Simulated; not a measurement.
## Be (P6_3/mmc, 2 atoms in the cell): mode 6 B1g against volume, fitted and tested on a withheld row

System: Be (P6_3/mmc, 2 atoms in the cell), 2 Be in the cell. From the study “Be (P6_3/mmc, 2 atoms in the cell): zone-centre modes under pressure”.

Method: DFT PBEsol, scalar-relativistic, plane waves, PAW; PAW set soft_1. Settings shared by all rows: cutoff 420 eV. These are harmonic frequencies at zero temperature: anharmonic shifts, linewidths and thermal expansion are left out. The PAW files were made for PBE; the program adapts parts of them to the functional of the run, but their partial waves stay those of PBE, an approximation that was not tested in this session. Only the zone centre was solved, so an instability at another wavevector cannot show here.

Each mode is tracked from rest by its pattern, and modes that stay within 0.3 cm⁻¹ of each other stand once; shape and atoms are relaxed in each cell where symmetry leaves them free; all runs use 24×24×12 k points and Methfessel-Paxton smearing of 0.2 eV.

The table, with one value held back:

```
volume (Å³/atom)  mode 6 B1g (cm⁻¹)
          7.0514              803.1
          7.2081              781.5
          7.3648              760.6
          7.5215              740.4
          7.6782              720.8
          7.7566              711.2
          7.8349              701.8
          7.9916              683.4
          8.1483              665.5
           8.305                  ?
```

Fit the rows given and predict the mode 6 B1g at volume = 8.305 Å³/atom.

**Law.** A mode obeys ln ω = const − γ ln V where its Grüneisen parameter γ is constant; over this range γ drifts, so a cubic in u = ln(V/7.7566) is fitted. In symbols, ln ω = c0 + c1 u + c2 u² + c3 u³, with mode 6 B1g in cm⁻¹.

**Fit.** Least squares on 9 rows gives c0 = 6.567, c1 = -1.3216, c2 = -0.5437 and c3 = -0.53652.

```
volume (Å³/atom)    ln ω  computed     fit  computed − fit
          7.0514  6.6885     803.1  803.11           -0.01
          7.2081  6.6612     781.5  781.50            0.00
          7.3648  6.6341     760.6  760.61           -0.01
          7.5215  6.6072     740.4  740.39            0.01
          7.6782  6.5804     720.8  720.81           -0.01
          7.7566  6.5670     711.2  711.23           -0.03
          7.8349  6.5536     701.8  701.82           -0.02
          7.9916  6.5271     683.4  683.38            0.02
          8.1483  6.5005     665.5  665.48            0.02
```

At u = 0 the slope gives γ = −c1 = 1.32, and γ changes by −2 c2 = 1.09 per unit of ln V.

**Prediction.** At volume = 8.305 Å³/atom, the fit gives ln ω = 6.4740, so the law predicts 648.08 cm⁻¹. The computed value is 648.1 cm⁻¹, within one unit of its last digit of the prediction. The row lies beyond the fitted rows, so this is an extrapolation.

Wall times in the study that this comes from, which may hold more runs than are used here (PBEsol, Be, 2 atoms, cutoff 420 eV), all on 4 threads of AMD EPYC 9B45 (Zen 5), shared host:

| run | k-mesh | runs | wall time |
| --- | --- | --- | --- |
| cell relaxation | 21×21×12 | 1 | 1.6 s |
| cell relaxation | 24×24×12 | 10 | 1.3 to 1.5 s each |
| DFPT phonons | 24×24×12 | 10 | 2.5 to 2.9 s each |

[Logs are printed without paths, hosts, clocks, repeated set-up lines and the standing remarks that a program may print on its own settings, such as how far it seeks lower states.]

[Hosts, paths, dates, database ids (printed as entryN), source tags and the programs' standing remarks are cut or masked in the printed files.]
